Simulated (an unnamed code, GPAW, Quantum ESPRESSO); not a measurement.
# Monolayer ZrCl: surface electronic structure, part 2 of 6

Wanted: the bands by layer, the work function or ionisation potential, and valence spectra of monolayer ZrCl.

unnamed code, Quantum ESPRESSO 7.5 and GPAW 26.7.0; DFT, LDA, plane-wave PAW, default files, scalar-relativistic (the session's first sound run).

So far, work function, upper face (eV): step 3 (relaxation) 4.61.

## (4) Bands by layer

The main run: bands along the zone's path, the projected DOS and the planar potential.

File input.yaml:

```yaml
crystal:
  lattice:
    - [3.3472110488, -3.0e-10, 0.0]
    - [-1.6736055242, 2.8987698003, 0.0]
    - [0.0, 0.0, 21.1054673238]
  atoms:
    - { symbol: Cl, position: [0.3333333333, 0.6666666667, 0.6398380925] }
    - { symbol: Zr, position: [0.6666666667, 0.3333333333, 0.5579033616] }
    - { symbol: Zr, position: [0.3333333333, 0.6666666667, 0.4420966384] }
    - { symbol: Cl, position: [0.6666666667, 0.3333333333, 0.3601619075] }
kpoints:
  mp_grid: { grid: [12, 12, 1] }
scf:
  occupations: { method: fermi_dirac, width: 0.05 }
  n_extra_bands: 8
hamiltonian:
  xc: lda
  pseudopotentials: { kind: paw }
output:
  forces: true
  write_potential: true
  volumetric_format: []
  efg: { contact_densities: true }
  dos:
    projected: true
    de: 0.05
    e_range: [-30, 12]
    method: { smearing: { sigma: 0.15, scheme: gaussian } }
  eigenstates:
    kpoints:
      - [0.33333333, 0.33333333, 0.0]
      - [0.31666667, 0.31666667, 0.0]
      - [0.3, 0.3, 0.0]
      - [0.28333333, 0.28333333, 0.0]
      - [0.26666667, 0.26666667, 0.0]
      - [0.25, 0.25, 0.0]
      # [... 40 more points ...]
      - [0.36666667, 0.26666667, 0.0]
      - [0.35, 0.3, 0.0]
    e_range: [-8.0, 4.0]
    unfold:
      supercell_matrix: [[1, 0, 0], [0, 1, 0], [0, 0, 1]]
      layers:
        axis: 3
        edges: [0.170638, 0.430903, 0.569097, 0.570742, 0.829362]
```

On the command line:

```sh
> dft run input.yaml --threads 8 --pin off --max-ram 14336MiB --backend cpu --events-out ev --progress --plain --runs-dir out
```

Numbers of over 12 decimals in the logs are rounded to 6 here.

Log:

```text
[...]
Crystal: 4 atoms, lattice volume = 204.782 Å³
Basis set: ecut = 420 eV, 4043 PW (Γ)
Bands: 27, of which v1, the nominal top of the filled ones, is band 19 counted from 1 (18 counted from 0)
Symmetry: 12 space group operations
[...]
k-points: 19 of 144
[...]
SCF iter   1: F=—  HF=-10248.221669 eV  |F-HF|=—  |Δ(HF+E_count)|=         —  Δρ=4.18e-3  dr2=4.37e-2  ethr=1.77e-3  ⟨swp⟩=6.9  Hψ=2624  notcnv=0  defer=8
[...]
SCF iter   7: F=-10248.219264 eV  HF=-10248.219264 eV  |F-HF|=8.73e-8  |Δ(HF+E_count)|=   9.58e-7  Δρ=5.04e-6  dr2=3.37e-8  ethr=2.63e-10  ⟨swp⟩=15.4  Hψ=4524  notcnv=0
SCF 1 converged in 7 iterations: F = -10248.219264 eV  dr2 = 3.37e-8
[...]
SCF converged after 7 iterations
Free energy (F): -10248.219264 eV
[...]
Internal energy: -10248.198943 eV  (E = F + TS)
E sigma→0 (E₀):  -10248.209103 eV
Entropy (-TS):   -0.020321 eV (-5.080 meV/atom)
Fermi energy:    1.732604 eV
[...]
--- Forces (eV/Å), atoms counted from 1 ---
  atom   1  Cl    -0.00000000     0.00000000     0.08001725
  atom   2  Zr    -0.00000000     0.00000000     0.07270968
  atom   3  Zr     0.00000000    -0.00000000    -0.07270968
  atom   4  Cl     0.00000000    -0.00000000    -0.08001725
  max |Σ_I F_I| component: 1.39e-17 eV/Å
[...]
atom   1  Cl V_zz =    +0.024358   η = 0.0000   by run symmetry: allowed
            electrostatic potential = -1769.499939 V   contact ρ = 23906.082996 e/Å³
  atom   2  Zr V_zz =    -5.360699   η = 0.0000   by run symmetry: allowed
            electrostatic potential = -5915.006488 V   contact ρ = 488378.290102 e/Å³
  atom   3  Zr V_zz =    -5.360699   η = 0.0000   by run symmetry: allowed
            electrostatic potential = -5915.006488 V   contact ρ = 488378.290102 e/Å³
  atom   4  Cl V_zz =    +0.024358   η = 0.0000   by run symmetry: allowed
            electrostatic potential = -1769.499939 V   contact ρ = 23906.082996 e/Å³
--- Band table (eV; the first three rows and the last of 19) ---
  k-point 0: bands = [... 15 lower, -2.2139, -0.4619, 0.3325, 2.4112, 2.4112, 2.5333, 2.8126, 2.8126, ... 4 higher]
  k-point 1: bands = [... 15 lower, -2.2579, -0.3560, 0.4064, 2.2118, 2.3005, 2.4524, 2.9560, 2.9782, ... 4 higher]
  k-point 2: bands = [... 15 lower, -2.3807, -0.2322, 0.5870, 1.8042, 1.8930, 2.6239, 3.2810, 3.3488, ... 4 higher]
  k-point 18: bands = [... 15 lower, -3.5172, 0.3620, 1.0619, 1.0619, 2.7150, 2.8329, 5.1245, 5.1245, ... 4 higher]
```

It took 2.7 s on 8 threads of AMD EPYC 7B13 (Zen 3), shared host; peak memory 0.79 GiB.

Numbers from this step:

| Quantity | Value |
| --- | --- |
| free energy | -10248.2193 eV |
| energy at zero smearing | -10248.2091 eV |
| share of occupied states in no projected shell | 0.0075 of the occupied states in the window |
| DOS at the Fermi level | 2.357 states/eV/cell |

A(k,E), total over k along the path and E. Zero: Fermi level.

Ten even steps from '0' (0.0 eV⁻¹) to '9' (6.0 eV⁻¹), each cell a mean:
```
013420135676667653364000000000
000135411100000112420000000000
000000244100000034100011000000
110000002453234531222222222211
443222222347984322000122222344
001220001454345410022100000000
000012344200000144310000000000
444444320000000001221000001244
222221222211011222221244555422
112222211112221101134543332111
000000112222222222110000000000
000000000000000000000000000000
000000000000000000000000000000
000000000001110000000000000000
000000014579997544210000000000
000002442441013422345555420000
333454124200000142001111256433
467655651000000015655544445764
741135444433223444541000000137
344420000012222100024421234543
000000000000000000000133321000
000000000000000000000000000000
```
Columns: k along the path (Å⁻¹) from 0 to 2.96; rows upwards: E (eV) from -7.7 to 3.07.

A(k,E), top over k along the path and E. Zero: Fermi level.

Values in eV⁻¹, 12 rows by 16 columns, each cell a mean:
```
0.10 0.35 0.43 0.35 0.48 0.68 0.60 0.66 0.61 0.46 0.52 0.09 0.03 0.04 0.06 0.08
0.06 0.05 0.07 0.23 0.37 0.23 0.09 0.14 0.35 0.33 0.17 0.19 0.20 0.19 0.10 0.06
0.42 0.39 0.24 0.21 0.23 0.53 0.80 0.71 0.29 0.17 0.12 0.19 0.20 0.22 0.34 0.41
0.06 0.08 0.22 0.30 0.34 0.20 0.07 0.11 0.32 0.33 0.17 0.04 0.03 0.03 0.04 0.06
0.28 0.30 0.29 0.24 0.20 0.18 0.13 0.16 0.19 0.21 0.28 0.24 0.27 0.30 0.34 0.28
0.05 0.07 0.11 0.14 0.17 0.21 0.25 0.23 0.19 0.15 0.18 0.25 0.23 0.18 0.07 0.05
0.02 0.02 0.02 0.03 0.04 0.06 0.08 0.07 0.05 0.04 0.03 0.03 0.03 0.02 0.02 0.02
0.03 0.03 0.04 0.07 0.28 0.84 1.51 1.16 0.58 0.24 0.11 0.08 0.07 0.05 0.03 0.03
0.14 0.17 0.61 0.95 1.18 1.09 0.44 0.78 1.19 0.88 0.94 0.97 0.97 0.88 0.22 0.14
1.63 1.76 1.38 1.49 1.02 0.21 0.11 0.14 0.52 1.43 1.02 0.91 0.90 1.02 1.70 1.64
1.16 0.98 0.92 0.43 0.42 0.70 0.75 0.74 0.58 0.37 0.87 0.83 0.57 0.70 0.94 1.15
0.06 0.07 0.05 0.03 0.03 0.03 0.04 0.04 0.03 0.03 0.05 0.20 0.47 0.34 0.12 0.06
```
Columns: k along the path (Å⁻¹) from 0 to 2.96; rows upwards: E (eV) from -7.7 to 3.07.

A(k,E), middle over k along the path and E. Zero: Fermi level.

Ten even steps from '0' (0.01 eV⁻¹) to '9' (3.73 eV⁻¹), each cell a mean:
```
013420124455555432253000000000
000024310000000011420000000000
000000143100000034100011000000
110000002453234531222222222111
343222222347984332100122222333
001220001464345520122100000000
000012344200000144310000000000
655444420000000001222000001356
223322222211011222222345566532
222333211112221111135543332222
000000122222222222210000000000
000000000000000000000000000000
000000000000000000000000000000
000000000000000000000000000000
000000000000000000000000000000
000000000000000000000000000000
000000000000000000000000000000
000000000000000000000000000000
000000001100000110000000000000
000000000000000000000000000000
000000000000000000000000000000
000000000000000000000000000000
```
Columns: k along the path (Å⁻¹) from 0 to 2.96; rows upwards: E (eV) from -7.7 to 3.07.

Peaks of A(k,E) at the labelled points: for each region the eleven nearest the zero at most, each over 6 % of that point's highest, and the highest may be left out; weight and spread sum the levels within three half widths or 0.3 eV, so near peaks share levels. Peaks of the spectral function, the first 40 of 65 rows:

| point | weight on | E (eV) | A (1/eV) | weight near the peak | rms spread of levels (eV) |
| --- | --- | --- | --- | --- | --- |
| K | total | -6.28 | 5.843 | 2 | 0.042 |
| K | total | -5.88 | 6.914 | 2 | 0 |
| K | total | -5.26 | 6.53 | 2 | 0 |
| K | total | -1.38 | 3.307 | 1 | 0 |
| K | total | -0.68 | 6.415 | 2 | 0 |
| K | total | 1.06 | 4.783 | 2 | 0.059 |
| K | top | -6.28 | 2.771 | 0.949 | 0.042 |
| K | top | -5.88 | 3.313 | 0.961 | 0 |
| K | top | -5.26 | 2.973 | 0.91 | 0 |
| K | top | -1.36 | 0.315 | 0.092 | 0 |
| K | top | -0.68 | 0.772 | 0.239 | 0 |
| K | top | 1.08 | 1.091 | 0.445 | 0.059 |
| K | middle | -6.28 | 0.294 | 0.1 | 0.042 |
| K | middle | -5.24 | 0.552 | 0.171 | 0 |
| K | middle | -1.38 | 2.629 | 0.801 | 0 |
| K | middle | -0.68 | 4.798 | 1.499 | 0 |
| K | middle | 1 | 2.604 | 1.068 | 0.059 |
| Γ | total | -6.42 | 3.543 | 2 | 0.147 |
| Γ | total | -6.14 | 3.546 | 2 | 0.147 |
| Γ | total | -3.98 | 11.83 | 4 | 0.028 |
| Γ | total | -2.2 | 3.288 | 1 | 0 |
| Γ | total | -1.4 | 3.293 | 1 | 0 |
| Γ | total | 0.7 | 8.122 | 3 | 0.058 |
| Γ | total | 1.08 | 7.147 | 3 | 0.132 |
| Γ | total | 2.94 | 7.072 | 4 | 0.143 |
| Γ | top | -6.42 | 1.371 | 0.811 | 0.147 |
| Γ | top | -6.14 | 1.502 | 0.811 | 0.147 |
| Γ | top | -3.98 | 5.552 | 1.88 | 0.028 |
| Γ | top | -2.2 | 0.551 | 0.163 | 0 |
| Γ | top | -1.4 | 0.659 | 0.199 | 0 |
| Γ | top | 0.7 | 1.434 | 0.55 | 0.06 |
| Γ | top | 1.08 | 1.143 | 0.527 | 0.137 |
| Γ | top | 2.94 | 1.693 | 1.041 | 0.142 |
| Γ | middle | -6.42 | 0.771 | 0.362 | 0.142 |
| Γ | middle | -6.14 | 0.513 | 0.362 | 0.142 |
| Γ | middle | -3.98 | 0.696 | 0.229 | 0.027 |
| Γ | middle | -2.2 | 2.174 | 0.671 | 0 |
| Γ | middle | -1.4 | 1.937 | 0.59 | 0 |
| Γ | middle | 0.7 | 5.111 | 1.85 | 0.056 |
| Γ | middle | 1.08 | 4.713 | 1.892 | 0.127 |

The DOS has structure finer than the step of the table below, so its rows give means over 1 eV, whole bins alone (the curve runs from -29.3 to 2.83 eV). Peaks (eV: height): total -26.8: 20.4, -16.6: 8.09, -5.4: 9.83, -1.1: 4.43; Cl 3p -6.5: 3.70, -5.4: 8.02, -4.6: 3.76; Zr 4d -5.4: 1.16, -1.1: 3.65, 0.1: 2.22, 1.2: 3.08; Zr 5s -17.0: 0.309, -5.5: 0.357, -1.9: 0.863, 0.0: 0.116; Zr 5p* -16.6: 0.104, -5.4: 0.145, -1.4: 0.186, 0.7: 0.220.

* holds the states left over by the projection beside any projected weight of its own. DOS against E, zero at the Fermi level; means over each step; values in states/eV/cell:

| E (eV) | total | Cl 3p | Zr 4d | Zr 5s | Zr 5p* | Cl 3s | Zr 4p |
| --- | --- | --- | --- | --- | --- | --- | --- |
| -28 | 0.112 | 9.2e-4 | 8.4e-4 | 6.9e-4 | 0 | 8.2e-4 | 0.109 |
| -27 | 11.8 | 0.0654 | 0.0728 | 0.0543 | 0 | 0.0353 | 11.5 |
| -26 | 0.130 | 4.0e-4 | 3.7e-4 | 1.7e-4 | 0 | 7.2e-5 | 0.129 |
| -25 | 0 | 0 | 0 | 0 | 0 | 0 | 0 |
| -24 | 0 | 0 | 0 | 0 | 0 | 0 | 0 |
| -23 | 0 | 0 | 0 | 0 | 0 | 0 | 0 |
| -22 | 0 | 0 | 0 | 0 | 0 | 0 | 0 |
| -21 | 0 | 0 | 0 | 0 | 0 | 0 | 0 |
| -20 | 0 | 0 | 0 | 0 | 0 | 0 | 0 |
| -19 | 0 | 0 | 0 | 0 | 0 | 0 | 0 |
| -18 | 1.7e-4 | 0 | 0 | 2.2e-5 | 2.4e-6 | 1.4e-4 | 0 |
| -17 | 3.22 | 0.0136 | 0.158 | 0.171 | 0.0481 | 2.82 | 0 |
| -16 | 0.783 | 0.00238 | 0.0521 | 0.00926 | 0.00972 | 0.709 | 0 |
| -15 | 0 | 0 | 0 | 0 | 0 | 0 | 0 |
| -14 | 0 | 0 | 0 | 0 | 0 | 0 | 0 |
| -13 | 0 | 0 | 0 | 0 | 0 | 0 | 0 |
| -12 | 0 | 0 | 0 | 0 | 0 | 0 | 0 |
| -11 | 0 | 0 | 0 | 0 | 0 | 0 | 0 |
| -10 | 0 | 0 | 0 | 0 | 0 | 0 | 0 |
| -9 | 0 | 0 | 0 | 0 | 0 | 0 | 0 |
| -8 | 0 | 0 | 0 | 0 | 0 | 0 | 0 |
| -7 | 1.23 | 1.01 | 0.148 | 0.0579 | 0.0164 | 0.00208 | 0 |
| -6 | 4.06 | 3.26 | 0.471 | 0.226 | 0.0556 | 0.0477 | 0 |
| -5 | 5.03 | 4.18 | 0.592 | 0.129 | 0.0646 | 0.0661 | 0 |
| -4 | 1.67 | 1.44 | 0.210 | 0.00822 | 0.0148 | 0.00142 | 0 |
| -3 | 1.2e-4 | 4.2e-5 | 0 | 5.9e-5 | 8.3e-6 | 0 | 0 |
| -2 | 1.48 | 0.257 | 0.691 | 0.447 | 0.0742 | 0.0115 | 0 |
| -1 | 3.83 | 0.327 | 3.14 | 0.200 | 0.153 | 0.0148 | 0 |
| 0 | 1.74 | 0.0547 | 1.55 | 0.0659 | 0.0645 | 0.00649 | 0 |
| 1 | 3.02 | 0.209 | 2.61 | 0.0557 | 0.137 | 0.00274 | 0 |
| 2 | 1.47 | 0.143 | 1.23 | 0.0159 | 0.0689 | 0.00895 | 0 |

Simulated valence spectra by photon energy, shown to 13 eV, since a deeper line would dwarf them at some energies; the 100 % can be that line's tail at the edge; this run's widths, added to any smearing of the DOS itself: Gaussian 0.45 eV, Lorentzian 0.05 eV plus 0.03 an eV of depth. Table of intensity by binding energy, zero at the Fermi level; values in % of the maximum within 13 eV:

| binding energy (eV) | 21.2 eV | 40.8 eV | 60 eV | 1486.7 eV | 9251.7 eV |
| --- | --- | --- | --- | --- | --- |
| -1 | 0.642 | 0.677 | 0.433 | 0.886 | 1.42 |
| 0 | 20.6 | 22.8 | 7.91 | 18.9 | 13.4 |
| 1 | 92.3 | 99.5 | 37.4 | 84.7 | 62.3 |
| 2 | 20.1 | 18.7 | 13.0 | 24.4 | 59.1 |
| 3 | 2.34 | 1.46 | 2.10 | 2.68 | 3.67 |
| 4 | 30.8 | 12.5 | 29.7 | 28.7 | 20.2 |
| 5 | 71.9 | 28.9 | 70.9 | 69.9 | 61.9 |
| 6 | 61.9 | 25.4 | 61.2 | 61.4 | 63.1 |
| 7 | 19.1 | 7.93 | 18.7 | 18.8 | 18.3 |
| 8 | 1.69 | 0.949 | 1.84 | 2.36 | 3.91 |
| 9 | 0.712 | 0.587 | 0.933 | 1.55 | 3.47 |
| 10 | 0.407 | 0.507 | 0.697 | 1.43 | 3.78 |
| 11 | 0.267 | 0.511 | 0.651 | 1.53 | 4.50 |
| 12 | - | 0.569 | 0.721 | 1.84 | 5.77 |

Maxima picked by a test of local sharpness, so broad peaks and shoulders can be missing; peaks within 0.45 eV of a curve's cut are left out. Valence peaks, by row:

| photon energy (eV) | binding energy (eV) | height (% of the maximum within 13 eV) | main shell | its share (%) |
| --- | --- | --- | --- | --- |
| 21.2 | 5.4 | 100 | Cl 3p | 82.12 |
| 21.2 | 1.05 | 92.86 | Zr 4d | 92.97 |
| 40.8 | 26.95 | 292.2 | Zr 4p | 99.43 |
| 40.8 | 16.65 | 31.07 | Cl 3s | 81.03 |
| 40.8 | 5.4 | 40.36 | Zr 4d | 49.92 |
| 40.8 | 1.05 | 100 | Zr 4d | 97.84 |
| 60 | 26.95 | 136.7 | Zr 4p | 98.69 |
| 60 | 16.65 | 73.1 | Cl 3s | 96.61 |
| 60 | 5.4 | 100 | Cl 3p | 90.22 |
| 60 | 1.1 | 37.78 | Zr 4d | 77.6 |
| 1487 | 26.95 | 704.5 | Zr 4p | 99.54 |
| 1487 | 16.65 | 164.7 | Cl 3s | 95.69 |
| 1487 | 5.4 | 100 | Cl 3p | 74.95 |
| 1487 | 1.05 | 85.44 | Zr 4d | 88.26 |
| 9252 | 26.95 | 2115 | Zr 4p | 99.59 |
| 9252 | 16.65 | 611.5 | Cl 3s | 97.05 |
| 9252 | 5.45 | 100 | Cl 3p | 46.02 |
| 9252 | 1.65 | 80.7 | Zr 5s | 65.02 |

The planar mean, electrostatic potential oscillates, so the rows of the table below give means over windows of 1 Å about each position, cut where the curve ends. Its maxima inside the range that stand out by 2 % of the span (Å: eV): 8.4: -4.49, 10.6: -0.0128, 12.8: -4.49. Its minima: 7.6: -8.83, 9.4: -16.6, 11.7: -16.6, 13.5: -8.83.

From the Fermi level. The planar mean, electrostatic potential by z; means over each step:

z (Å), planar mean, electrostatic potential (eV) and a bar from the least value:
```
        0        4.6 ##############################
        1        4.6 ##############################
        2        4.6 ##############################
        3        4.6 ##############################
        4        4.6 ##############################
        5        4.6 ##############################
        6        4.3 #############################
        7       -2.0 ###################
        8       -6.8 ###########
        9      -12.6 #
       10       -6.7 ###########
       11       -5.2 ##############
       12      -13.5 
       13       -6.6 ###########
       14       -3.2 #################
       15        4.1 #############################
       16        4.6 ##############################
       17        4.6 ##############################
       18        4.6 ##############################
       19        4.6 ##############################
       20        4.6 ##############################
```

The intensity has structure finer than the step of the table below, so its rows give means over 2 eV, whole bins alone (the curve runs from -29.3 to 1.43 eV). Peaks (eV: height): Cl K-beta -5.4: 99.9; Cl K-beta, E along x -4.7: 89.9; Cl K-beta, E along y -4.7: 89.9; Cl K-beta, E along z -5.5: 157; Cl L2,3 -16.7: 99.9.

Shapes are the site's partial DOS without matrix elements, which overweights lines from ligand s bands. Intensity against emission energy less the core level's binding energy, zero at the Fermi level; means over each step; values in % of the unpolarised maximum:

| emission energy less the core level's binding energy (eV) | Cl K-beta | Cl K-beta, E along x | Cl K-beta, E along y | Cl K-beta, E along z | Cl L2,3 | Zr L-beta2 |
| --- | --- | --- | --- | --- | --- | --- |
| -28 | 0.472 | 0.405 | 0.405 | 0.607 | 0.459 | 1.08 |
| -26 | 0.467 | 0.438 | 0.438 | 0.526 | 0.430 | 1.09 |
| -24 | 0.170 | 0.165 | 0.165 | 0.180 | 0.281 | 0.533 |
| -22 | 0.165 | 0.163 | 0.163 | 0.169 | 0.505 | 0.536 |
| -20 | 0.204 | 0.202 | 0.202 | 0.206 | 1.38 | 0.833 |
| -18 | 0.325 | 0.325 | 0.325 | 0.327 | 18.6 | 2.46 |
| -16 | 0.483 | 0.472 | 0.472 | 0.505 | 45.8 | 3.76 |
| -14 | 0.562 | 0.562 | 0.562 | 0.562 | 2.22 | 1.59 |
| -12 | 0.958 | 0.965 | 0.965 | 0.945 | 0.647 | 1.59 |
| -10 | 2.13 | 2.18 | 2.18 | 2.03 | 0.318 | 2.63 |
| -8 | 11.1 | 12.7 | 12.7 | 8.08 | 0.231 | 7.46 |
| -6 | 76.5 | 67.4 | 67.4 | 94.9 | 2.01 | 24.0 |
| -4 | 45.7 | 54.4 | 54.4 | 28.3 | 0.453 | 24.4 |
| -2 | 9.59 | 8.76 | 8.76 | 11.3 | 0.465 | 62.5 |
| 0 | 4.14 | 3.62 | 3.62 | 5.15 | 0.248 | 59.1 |

Window up to 2.8 eV. Shell moments, by row:

| element | shell | occupied states an atom | centre of occupied part (eV) | rms width of occupied part (eV) | centre up to the window's top (eV) | rms width up to the window's top (eV) |
| --- | --- | --- | --- | --- | --- | --- |
| Cl | 3s | 1.858 | -16.32 | 2.603 | -16.13 | 3.205 |
| Cl | 3p | 5.293 | -5.336 | 2.158 | -5.011 | 2.583 |
| Zr | 5s | 0.6612 | -6.077 | 6.682 | -5.336 | 6.711 |
| Zr | 4p | 5.883 | -26.96 | 0.2362 | -26.96 | 0.2362 |
| Zr | 5p* | 0.2292 | -4.583 | 5.043 | -1.941 | 4.921 |
| Zr | 4d | 3.078 | -2.878 | 4.216 | -0.812 | 3.754 |

Broadened DOS, unweighted empty DOS against E, zero at the Fermi level; read off at these points:

| E (eV) | broadened DOS, unweighted empty DOS (states/eV/cell) |
| --- | --- |
| -0.93 | 2.0e-5 |
| -0.82 | 1.5e-4 |
| -0.72 | 9.1e-4 |
| -0.62 | 0.00445 |
| -0.53 | 0.0178 |
| -0.42 | 0.0584 |
| -0.33 | 0.158 |
| -0.23 | 0.352 |
| -0.12 | 0.656 |
| -0.03 | 1.03 |
| 0.07 | 1.41 |
| 0.17 | 1.70 |
| 0.28 | 1.90 |
| 0.38 | 2.05 |
| 0.47 | 2.22 |
| 0.57 | 2.43 |
| 0.68 | 2.65 |
| 0.78 | 2.85 |
| 0.88 | 3.01 |
| 0.97 | 3.12 |
| 1.07 | 3.17 |
| 1.18 | 3.16 |
| 1.27 | 3.06 |
| 1.38 | 2.84 |
| 1.48 | 2.53 |
| 1.57 | 2.17 |
| 1.68 | 1.81 |
| 1.77 | 1.52 |
| 1.88 | 1.34 |
| 1.98 | 1.27 |
| 2.08 | 1.30 |
| 2.17 | 1.39 |
| 2.27 | 1.54 |

Recipe: projected DOS times atomic cross section and asymmetry factor (unpolarised light, 90° from the beam), occupied states only, Fermi edge at 77 K, a Lorentzian width of 0.05 eV growing by 0.03 eV per eV of binding energy, and a resolution of 0.45 eV. Each atom is damped by exp[−depth/(λ cos θ)], θ = 0° from the normal, λ from the universal curve. Curves are cut 10 eV under the photon energy, above any shell that the free atom's threshold puts out of reach, or at the lower edge of the window: 11.2 eV at 21.2 eV, 29.3 eV at 40.8 eV, 29.3 eV at 60 eV, 29.3 eV at 1486.7 eV and 29.3 eV at 9251.7 eV. A star in tables and legends marks shells that hold the states left over by the projection (0.8 % of the filled ones), a stand-in for orbitals that the files don't project on. Matrix elements of the solid and inelastic losses aren't modelled, nor non-dipole terms, which matter above 3 keV.

How the area divides among the shells (%):

| shell | 21.2 eV | 40.8 eV | 60 eV | 1486.7 eV | 9251.7 eV |
| --- | --- | --- | --- | --- | --- |
| Cl 3s | 0.0 | 4.6 | 16.8 | 12.7 | 17.6 |
| Cl 3p | 53.6 | 5.4 | 34.0 | 9.6 | 2.2 |
| Zr 5s | 0.1 | 0.3 | 0.7 | 0.8 | 2.6 |
| Zr 4p | 0.0 | 65.2 | 39.0 | 68.6 | 76.1 |
| Zr 4d | 46.3 | 24.4 | 9.5 | 8.2 | 1.4 |

Cross sections used, in Mb an electron:

| shell | 21.2 eV | 40.8 eV | 60 eV | 1486.7 eV | 9251.7 eV |
| --- | --- | --- | --- | --- | --- |
| Cl 3s | - | 0.19 | 0.20 | 0.0012 | 1.4e-5 |
| Cl 3p | 2.7 | 0.12 | 0.18 | 3.8e-4 | 8.2e-7 |
| Zr 5s | 0.033 | 0.038 | 0.028 | 2.2e-4 | 5.6e-6 |
| Zr 4p | - | 1.0 | 0.21 | 0.0024 | 2.3e-5 |
| Zr 4d | 5.5 | 0.79 | 0.081 | 5.6e-4 | 8.7e-7 |

(Part 2 of 6 ends here.)

[Logs are printed without paths, hosts, clocks, repeated set-up lines and the standing remarks that a program may print on its own settings, such as how far it seeks lower states.]

[Hosts, paths, dates, database ids (printed as entryN), source tags and the programs' standing remarks are cut or masked in the printed files.]

[Maps of the electrostatic potential energy from the unnamed code leave out the sawtooth potential of an applied field or a dipole correction, so their vacuum need not be flat; work functions include it.]
